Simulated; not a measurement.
# NiAgO2: which magnetic order is lowest

Wanted: the moments of NiAgO2 and the energy of each order that was tried.

Main program and level: unnamed code; PBEsol with U = 6 eV on Ni d; plane-wave spin-polarised DFT, collinear, default PAW files, self-consistent single point.

This is a report of a sequence of runs, with most program output left out.

### Step 1. Set-up

The structure is hexagonal, space group P6_3/mmc (No. 194). Conventional cell: a = 2.999 Å, b = 2.999 Å, c = 12.315 Å, α = 90.00°, β = 90.00°, γ = 120.00°. Nearest to Ni lie 6 O at 2.00 Å. Ag has 2 O at 2.07 Å nearest. Nearest to O lie 3 Ni at 2.00 Å and 1 Ag at 2.07 Å. Farther neighbours and most contacts between anions are not listed.

Structure file:

```cif
data_structure
_symmetry_space_group_name_H-M 'P 1'
_symmetry_Int_Tables_number 1
_cell_length_a 2.9992
_cell_length_b 2.9992
_cell_length_c 12.3151
_cell_angle_alpha 90.000
_cell_angle_beta 90.000
_cell_angle_gamma 120.000
_cell_volume 95.93
loop_
_atom_site_label
_atom_site_type_symbol
_atom_site_fract_x
_atom_site_fract_y
_atom_site_fract_z
_atom_site_occupancy
Ni1 Ni 0.00000 0.00000 0.50000 1
Ni2 Ni 0.00000 0.00000 0.00000 1
Ag3 Ag 0.66667 0.33333 0.75000 1
Ag4 Ag 0.33333 0.66667 0.25000 1
O5 O 0.33333 0.66667 0.41806 1
O6 O 0.66667 0.33333 0.91806 1
O7 O 0.66667 0.33333 0.58194 1
O8 O 0.33333 0.66667 0.08194 1
```

### Step 2. Start 1: ferro ++

A self-consistent run from these starting moments shows which magnetic state they lead to.

All moments start parallel, the simplest order.

input.yaml

```yaml
crystal:
  lattice:
    - [2.9991629743, 0.0, 0.0]
    - [-1.4995814871, 2.5973513258, 0.0]
    - [0.0, 0.0, 12.315127]
  atoms:
    - { symbol: Ni, position: [0.0, 0.0, 0.5], spin: 2.0 }
    - { symbol: Ni, position: [0.0, 0.0, 0.0], spin: 2.0 }
    - { symbol: Ag, position: [0.66666667, 0.33333333, 0.75] }
    - { symbol: Ag, position: [0.33333333, 0.66666667, 0.25] }
    - { symbol: O, position: [0.33333333, 0.66666667, 0.418062] }
    - { symbol: O, position: [0.66666667, 0.33333333, 0.918062] }
    - { symbol: O, position: [0.66666667, 0.33333333, 0.581938] }
    - { symbol: O, position: [0.33333333, 0.66666667, 0.081938] }
magnetization:
  spin_polarized: true
kpoints:
  mp_grid: { grid: [12, 12, 4] }
hamiltonian:
  xc: pbesol
  hubbard: { sites: [{ species: Ni, l: d, u_eff: 6.0 }] }
scf:
  occupations: { method: fermi_dirac, width: 0.1 }
checkpoint:
  write: ground.run
  compress: false
  write_wavefunctions: false
  write_every: 100000
```

The run is started by

```bash
> dft run input.yaml --threads 8 --pin off --max-ram 15360MiB --backend cpu --events-out ev --progress --plain --runs-dir out
```

It took 11 s on 8 threads of Arm Neoverse V2, shared host; peak memory 1 GiB; 78 s of CPU time.

Site moment by atom:

| atom | site moment (μB) |
| --- | --- |
| Ni1 | 1.39 |
| Ni2 | 1.39 |
| Ag3 | -0.10 |
| Ag4 | -0.10 |
| O5 | -0.16 |
| O6 | -0.16 |
| O7 | -0.16 |
| O8 | -0.16 |

The run ends ferromagnetic, with moments up to 1.39 μB.

### Step 3. Run 2 (antiferro +−)

Now an order with opposed moments, at the same cutoff and smearing.

The shells start from the occupation matrices of the lowest run so far, in the hope that the orders share one orbital state.

input.yaml

```yaml
crystal:
  lattice:
    - [2.9991629743, 0.0, 0.0]
    - [-1.4995814871, 2.5973513258, 0.0]
    - [0.0, 0.0, 12.315127]
  atoms:
    - { symbol: Ni, position: [0.0, 0.0, 0.5], spin: 2.0 }
    - { symbol: Ni, position: [0.0, 0.0, 0.0], spin: -2.0 }
    - { symbol: Ag, position: [0.66666667, 0.33333333, 0.75] }
    - { symbol: Ag, position: [0.33333333, 0.66666667, 0.25] }
    - { symbol: O, position: [0.33333333, 0.66666667, 0.418062] }
    - { symbol: O, position: [0.66666667, 0.33333333, 0.918062] }
    - { symbol: O, position: [0.66666667, 0.33333333, 0.581938] }
    - { symbol: O, position: [0.33333333, 0.66666667, 0.081938] }
magnetization:
  spin_polarized: true
kpoints:
  mp_grid: { grid: [12, 12, 4] }
hamiltonian:
  xc: pbesol
  hubbard:
    occupation_matrices:
      a0_more:
        matrix:
          - [0.9956, 0.0, 0.0, 0.0, 0.0]
          - [0.0, 0.9486, 0.0, 0.0, 0.0367]
          - [0.0, 0.0, 0.9486, 0.0367, 0.0]
          - [0.0, 0.0, 0.0367, 0.9649, 0.0]
          - [0.0, 0.0367, 0.0, 0.0, 0.9649]
      a0_less:
        matrix:
          - [0.995, 0.0, 0.0, 0.0, 0.0]
          - [0.0, 0.4976, 0.0, 0.0, 0.3792]
          - [0.0, 0.0, 0.4976, 0.3792, 0.0]
          - [0.0, 0.0, 0.3792, 0.7078, 0.0]
          - [0.0, 0.3792, 0.0, 0.0, 0.7078]
      a1_more:
        matrix:
          - [0.9956, 0.0, 0.0, 0.0, 0.0]
          - [0.0, 0.9486, 0.0, 0.0, -0.0367]
          - [0.0, 0.0, 0.9486, -0.0367, 0.0]
          - [0.0, 0.0, -0.0367, 0.9649, 0.0]
          - [0.0, -0.0367, 0.0, 0.0, 0.9649]
      a1_less:
        matrix:
          - [0.995, 0.0, 0.0, 0.0, 0.0]
          - [0.0, 0.4976, 0.0, 0.0, -0.3792]
          - [0.0, 0.0, 0.4976, -0.3792, 0.0]
          - [0.0, 0.0, -0.3792, 0.7078, 0.0]
          - [0.0, -0.3792, 0.0, 0.0, 0.7078]
    sites:
      - { site: 0, l: d, u_eff: 6.0, starting_ns: [{ spin: up, occupation_matrix: a0_more }, { spin: down, occupation_matrix: a0_less }] }
      - { site: 1, l: d, u_eff: 6.0, starting_ns: [{ spin: up, occupation_matrix: a1_less }, { spin: down, occupation_matrix: a1_more }] }
scf:
  occupations: { method: fermi_dirac, width: 0.1 }
  lower_state_search: "off"
checkpoint:
  write: ground.run
  compress: false
  write_wavefunctions: false
  write_every: 100000
output:
  write_density: true
  write_potential: true
  elf: true
  volumetric_format: npy
```

Wall time 12 s (8 threads); peak memory 1.1 GiB.

Site moment by atom:

| atom | site moment (μB) |
| --- | --- |
| Ni1 | 1.39 |
| Ni2 | -1.39 |
| Ag3 | 0.00 |
| Ag4 | 0.00 |
| O5 | -0.15 |
| O6 | 0.15 |
| O7 | -0.15 |
| O8 | 0.15 |

The run ends antiferromagnetic, with moments up to 1.39 μB, 2.23 meV an atom above the first run in free energy.

Spin density in the ac plane at fractional y = 0.333, with atoms of Ag and O within 0.2 Å of it.

Ten even steps from '_' (-0.19 e/Å³) to '@' (0.15 e/Å³), each cell a mean:
```
++++++++++++++************++++
++++++++++++**##@@@@@@@@@@##**
++++++++++++++**##@@@@@@##**++
++++++++++++++++++++++++++++++
++++++++++++++++++++++++++++++
++++++++++++++++++++++++++++++
++++++++++++++++++++++++++++++
++++++++++++++++++++++++++++++
++++++++++++++++++======++++++
++++++++++++++==..______..==++
++++++++++++++==----------==++
++**++++**++++++++++++++++++++
++**####**++++++++++++++++++++
++++++++++++++++++++++++++++++
++++++++++++++++++++++++++++++
++++++++++++++++++++++++++++++
++++++++++++++++++++++++++++++
++++++++++++++++++++++++++++++
++++++++++++++++++++++++++++++
++++++++++++++++++++++++++++++
++++++++++++++++++++++++++++++
++++****++++++++++++++++++++++
++++++++++++++++++++++++++++++
++========++++++++++++++++++++
```
Columns run along a (3.0 Å), rows up along c (12.3 Å). Atoms in or near the plane, at fractional coordinates: Ag at (0.67, 0.75), O at (0.67, 0.92), O at (0.67, 0.58).

Valence density in the ac plane at fractional y = 0.333, with atoms of Ag and O within 0.2 Å of it. It is the smooth field of the valence electrons, not physical close to the nuclei.

Ten steps, logarithmic in the rise over the least value, from '0' (0 e/Å³) to '9' (18 e/Å³), each cell a mean:
```
222222234454432
211112346777643
100001245676542
000000123333321
110011245676542
211112578999875
211112468999864
100001134454431
100001123454321
110011346777643
211112345676543
222222222333221
222222110000011
223322100000001
122221000000000
011110000000000
122221100000001
234432211000112
233332110000011
111111000000000
111111000000000
122221100000001
223322100000001
223322111111111
```
Columns run along a (3.0 Å), rows up along c (12.3 Å). Atoms in or near the plane, at fractional coordinates: Ag at (0.67, 0.75), O at (0.67, 0.92), O at (0.67, 0.58).

ELF in the ac plane at fractional y = 0.333, with atoms of Ag and O within 0.2 Å of it. It is the smooth field of the valence electrons, not physical close to the nuclei.

Ten even steps from '0' (0.02) to '9' (0.82), each cell a mean:
```
111111368888863
410014899646998
410014799878997
100001234555432
111111234454432
321123467999764
211112457888754
110011122333221
200002467787764
410014899757998
211113699878996
112211135666531
111111100000001
456654210000012
456654200000002
112211000000000
122221111000111
334433221111122
233332211111112
111111100000001
233332100000001
467764210000012
234432110000011
111111111111111
```
Columns run along a (3.0 Å), rows up along c (12.3 Å). Atoms in or near the plane, at fractional coordinates: Ag at (0.67, 0.75), O at (0.67, 0.92), O at (0.67, 0.58).

### Step 4. Start 3: antiferro q=(0,1/2,1/2) +−+−

Wavevectors q are in fractions of the reciprocal vectors of the first cell as typed.

The shells start from the occupation matrices of the lowest run so far, in the hope that the orders share one orbital state.

This order needs a doubled cell of 16 atoms.

input.yaml

```yaml
crystal:
  lattice:
    - [2.9991629743, 0.0, 0.0]
    - [-2.9991629742, 5.1947026516, 0.0]
    - [-1.4995814871, 2.5973513258, 12.315127]
  atoms:
    - { symbol: Ni, position: [0.0, 0.75, 0.5], spin: 2.0 }
    - { symbol: Ni, position: [0.0, 0.25, 0.5], spin: -2.0 }
    - { symbol: Ni, position: [0.0, 0.0, 0.0], spin: 2.0 }
    - { symbol: Ni, position: [0.0, 0.5, 0.0], spin: -2.0 }
    - { symbol: Ag, position: [0.66666667, 0.791666665, 0.75] }
    - { symbol: Ag, position: [0.66666667, 0.291666665, 0.75] }
    - { symbol: Ag, position: [0.33333333, 0.208333335, 0.25] }
    - { symbol: Ag, position: [0.33333333, 0.708333335, 0.25] }
    - { symbol: O, position: [0.33333333, 0.124302335, 0.418062] }
    - { symbol: O, position: [0.33333333, 0.624302335, 0.418062] }
    - { symbol: O, position: [0.66666667, 0.707635665, 0.918062] }
    - { symbol: O, position: [0.66666667, 0.207635665, 0.918062] }
    - { symbol: O, position: [0.66666667, 0.875697665, 0.581938] }
    - { symbol: O, position: [0.66666667, 0.375697665, 0.581938] }
    - { symbol: O, position: [0.33333333, 0.292364335, 0.081938] }
    - { symbol: O, position: [0.33333333, 0.792364335, 0.081938] }
magnetization:
  spin_polarized: true
kpoints:
  mp_grid: { grid: [11, 11, 11] }
hamiltonian:
  xc: pbesol
  hubbard:
    occupation_matrices:
      a0_more:
        matrix:
          - [0.9956, 0.0, 0.0, 0.0, 0.0]
          - [0.0, 0.9486, 0.0, 0.0, 0.0367]
          - [0.0, 0.0, 0.9486, 0.0367, 0.0]
          - [0.0, 0.0, 0.0367, 0.9649, 0.0]
          - [0.0, 0.0367, 0.0, 0.0, 0.9649]
      a0_less:
        matrix:
          - [0.995, 0.0, 0.0, 0.0, 0.0]
          - [0.0, 0.4976, 0.0, 0.0, 0.3792]
          - [0.0, 0.0, 0.4976, 0.3792, 0.0]
          - [0.0, 0.0, 0.3792, 0.7078, 0.0]
          - [0.0, 0.3792, 0.0, 0.0, 0.7078]
      a1_more:
        matrix:
          - [0.9956, 0.0, 0.0, 0.0, 0.0]
          - [0.0, 0.9486, 0.0, 0.0, -0.0367]
          - [0.0, 0.0, 0.9486, -0.0367, 0.0]
          - [0.0, 0.0, -0.0367, 0.9649, 0.0]
          - [0.0, -0.0367, 0.0, 0.0, 0.9649]
      a1_less:
        matrix:
          - [0.995, 0.0, 0.0, 0.0, 0.0]
          - [0.0, 0.4976, 0.0, 0.0, -0.3792]
          - [0.0, 0.0, 0.4976, -0.3792, 0.0]
          - [0.0, 0.0, -0.3792, 0.7078, 0.0]
          - [0.0, -0.3792, 0.0, 0.0, 0.7078]
    sites:
      - { site: 0, l: d, u_eff: 6.0, starting_ns: [{ spin: up, occupation_matrix: a0_more }, { spin: down, occupation_matrix: a0_less }] }
      - { site: 1, l: d, u_eff: 6.0, starting_ns: [{ spin: up, occupation_matrix: a0_less }, { spin: down, occupation_matrix: a0_more }] }
      - { site: 2, l: d, u_eff: 6.0, starting_ns: [{ spin: up, occupation_matrix: a1_more }, { spin: down, occupation_matrix: a1_less }] }
      - { site: 3, l: d, u_eff: 6.0, starting_ns: [{ spin: up, occupation_matrix: a1_less }, { spin: down, occupation_matrix: a1_more }] }
scf:
  occupations: { method: fermi_dirac, width: 0.1 }
  lower_state_search: "off"
checkpoint:
  write: ground.run
  compress: false
  write_wavefunctions: false
  write_every: 100000
```

Wall time 4.5 min (8 threads); peak memory 7.5 GiB.

Site moment by atom:

| atom | site moment (μB) |
| --- | --- |
| Ni1 | 1.40 |
| Ni2 | -1.40 |
| Ni3 | 1.40 |
| Ni4 | -1.40 |
| Ag5 | 0.00 |
| Ag6 | 0.00 |
| Ag7 | 0.02 |
| Ag8 | -0.02 |
| O9 | 0.06 |
| O10 | -0.06 |
| O11 | 0.06 |
| O12 | -0.06 |
| O13 | -0.06 |
| O14 | 0.06 |
| O15 | 0.06 |
| O16 | -0.06 |

The run ends antiferromagnetic, with moments up to 1.4 μB, 11.0 meV an atom above the first run in free energy.

### Step 5. Run 4 (antiferro q=(0,1/2,0) +−+−)

To compare like with like, the orbital state of the lowest run so far is carried over.

This order needs a doubled cell of 16 atoms.

This run holds the same structure in another cell (c 12.675 → 12.315 Å, α 76.3 → 90.0°, β 96.8 → 90.0°).

input.yaml, the sections that differ from step 4:

```yaml
crystal:
  lattice:
    - [2.9991629743, 0.0, 0.0]
    - [-2.9991629742, 5.1947026516, 0.0]
    - [0.0, 0.0, 12.315127]
  atoms:
    - { symbol: Ni, position: [0.0, 0.0, 0.5], spin: 2.0 }
    - { symbol: Ni, position: [0.0, 0.5, 0.5], spin: -2.0 }
    - { symbol: Ni, position: [0.0, 0.0, 0.0], spin: 2.0 }
    - { symbol: Ni, position: [0.0, 0.5, 0.0], spin: -2.0 }
    - { symbol: Ag, position: [0.66666667, 0.166666665, 0.75] }
    - { symbol: Ag, position: [0.66666667, 0.666666665, 0.75] }
    - { symbol: Ag, position: [0.33333333, 0.333333335, 0.25] }
    - { symbol: Ag, position: [0.33333333, 0.833333335, 0.25] }
    - { symbol: O, position: [0.33333333, 0.333333335, 0.418062] }
    - { symbol: O, position: [0.33333333, 0.833333335, 0.418062] }
    - { symbol: O, position: [0.66666667, 0.166666665, 0.918062] }
    - { symbol: O, position: [0.66666667, 0.666666665, 0.918062] }
    - { symbol: O, position: [0.66666667, 0.166666665, 0.581938] }
    - { symbol: O, position: [0.66666667, 0.666666665, 0.581938] }
    - { symbol: O, position: [0.33333333, 0.333333335, 0.081938] }
    - { symbol: O, position: [0.33333333, 0.833333335, 0.081938] }
kpoints:
  mp_grid: { grid: [12, 6, 4] }
# magnetization, hamiltonian, scf, checkpoint: as in step 4
```

Elapsed: 35 s, on 8 threads; peak memory 3.2 GiB; 4.6 min of CPU time.

The run ends antiferromagnetic, with moments up to 1.40 μB, 10.4 meV an atom above the first run in free energy.

### Step 6. Order 5, typed as antiferro q=(0,0,1/2) +−+−

To compare like with like, the orbital state of the lowest run so far is carried over.

The cell is doubled to 16 atoms to hold this order.

This run holds the same structure in another cell (b 5.998 → 2.999 Å, c 12.315 → 24.630 Å).

input.yaml, the sections that differ from step 5:

```yaml
crystal:
  lattice:
    - [2.9991629743, 0.0, 0.0]
    - [-1.4995814871, 2.5973513258, 0.0]
    - [0.0, 0.0, 24.630254]
  atoms:
    - { symbol: Ni, position: [0.0, 0.0, 0.25], spin: 2.0 }
    - { symbol: Ni, position: [0.0, 0.0, 0.75], spin: -2.0 }
    - { symbol: Ni, position: [0.0, 0.0, 0.0], spin: 2.0 }
    - { symbol: Ni, position: [0.0, 0.0, 0.5], spin: -2.0 }
    - { symbol: Ag, position: [0.66666667, 0.33333333, 0.375] }
    - { symbol: Ag, position: [0.66666667, 0.33333333, 0.875] }
    - { symbol: Ag, position: [0.33333333, 0.66666667, 0.125] }
    - { symbol: Ag, position: [0.33333333, 0.66666667, 0.625] }
    - { symbol: O, position: [0.33333333, 0.66666667, 0.209031] }
    - { symbol: O, position: [0.33333333, 0.66666667, 0.709031] }
    - { symbol: O, position: [0.66666667, 0.33333333, 0.459031] }
    - { symbol: O, position: [0.66666667, 0.33333333, 0.959031] }
    - { symbol: O, position: [0.66666667, 0.33333333, 0.290969] }
    - { symbol: O, position: [0.66666667, 0.33333333, 0.790969] }
    - { symbol: O, position: [0.33333333, 0.66666667, 0.040969] }
    - { symbol: O, position: [0.33333333, 0.66666667, 0.540969] }
kpoints:
  mp_grid: { grid: [12, 12, 2] }
# magnetization, hamiltonian, scf, checkpoint: as in step 5
```

Wall time 22 s (8 threads); peak memory 2.1 GiB.

The run ends antiferromagnetic, with moments up to 1.39 μB, 1.15 meV an atom above the first run in free energy.

(Part 1 of 2 ends here.)

[Logs and program files are shortened in this print: banners, set-up blocks, solver, clock and traceback lines can be left out without a mark of their own.]

[Logs are printed without paths, hosts, clocks, repeated set-up lines and the standing remarks that a program may print on its own settings, such as how far it seeks lower states.]

[Hosts, paths, dates, database ids (printed as entryN), source tags and the programs' standing remarks are cut or masked in the printed files.]

[Where a cell is said to come from a database of computed structures, the database is the Materials Project.]
